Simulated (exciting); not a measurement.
Two BSE runs for the Zr L₃ edge of Li2ZrN2, space group P-3m1. Run A: exciting, all-electron LAPW+lo, LDA, exchange and screened direct term (singlet BSE), 5×5×2 shifted k points, 25 conduction bands, |G+q| up to 3 bohr⁻¹ (2 in the exchange term), full RPA screening with nempty = 47, Lorentzian half width 0.79 eV. Run B differs in one setting: k mesh, kernel cutoff, basis, band set, screening or width.

Energy from the Kohn–Sham onset, core level to the lowest empty state found on the meshes used; one zero for both, scaled to A's maximum:

```csv
E (eV),A,B
-9.0,0.02,0.05
-8.5,0.02,0.05
-8.0,0.02,0.06
-7.5,0.02,0.07
-7.0,0.03,0.08
-6.5,0.03,0.09
-6.0,0.04,0.10
-5.5,0.05,0.12
-5.0,0.06,0.14
-4.5,0.08,0.17
-4.0,0.10,0.20
-3.5,0.14,0.24
-3.0,0.21,0.29
-2.5,0.35,0.35
-2.0,0.63,0.41
-1.5,0.97,0.45
-1.0,0.86,0.47
-0.5,0.60,0.48
0.0,0.53,0.48
0.5,0.56,0.48
1.0,0.66,0.47
1.5,0.74,0.46
2.0,0.75,0.44
2.5,0.58,0.40
3.0,0.39,0.36
3.5,0.29,0.31
4.0,0.22,0.27
4.5,0.17,0.24
5.0,0.14,0.21
5.5,0.12,0.18
6.0,0.10,0.17
6.5,0.09,0.15
7.0,0.09,0.14
7.5,0.09,0.13
8.0,0.09,0.13
8.5,0.10,0.13
9.0,0.11,0.13
9.5,0.12,0.13
10.0,0.13,0.13
10.5,0.14,0.12
11.0,0.14,0.12
11.5,0.13,0.12
12.0,0.11,0.12
12.5,0.10,0.11
13.0,0.10,0.11
13.5,0.11,0.11
14.0,0.11,0.10
14.5,0.11,0.10
15.0,0.11,0.10
15.5,0.09,0.09
16.0,0.08,0.09
16.5,0.06,0.08
17.0,0.06,0.08
17.5,0.06,0.07
18.0,0.06,0.07
18.5,0.06,0.07
19.0,0.07,0.07
19.5,0.07,0.07
20.0,0.07,0.07
20.5,0.07,0.07
21.0,0.07,0.07
21.5,0.07,0.07
22.0,0.07,0.06
```

Q: Which is the likeliest?

The half width (eV) from 0.79 to 2.37. Against run A the r.m.s. difference is 38 %. The highest maximum lies at -0.5 eV (0.48), against -1.4 eV (1.00). Only the width of each line changes; the area stays. A table step wider than the lines misses their tops. Other settings could leave a like mark; this is the change that was made.

Measured cost of this study's runs, whether or not they are used above (exciting, LDA, LAPW, Li2ZrN2, 5 atoms), on shared hosts:

| run | k-mesh | empty bands | hardware | runs | wall time |
| --- | --- | --- | --- | --- | --- |
| SCF | 5×5×3 | – | 2 MPI ranks of Arm Neoverse V1 | 2 | 32 to 34 s each |
| core-level BSE | 5×5×2 | 25 | 2 MPI ranks of Arm Neoverse V1 | 1 | 15 min |
| core-level BSE, from stored matrix elements | 5×5×2 | 25 | 2 threads of Arm Neoverse V1 | 1 | 1.9 min |

Each time is that of one step. Some steps read the files of earlier runs, which need not all be listed here.

[Banner, clock and machine lines of the logs are left out without a mark of their own.]

[Logs are printed without paths, hosts, clocks, repeated set-up lines and the standing remarks that a program may print on its own settings, such as how far it seeks lower states.]

[Hosts, paths, dates, database ids (printed as entryN), source tags and the programs' standing remarks are cut or masked in the printed files.]
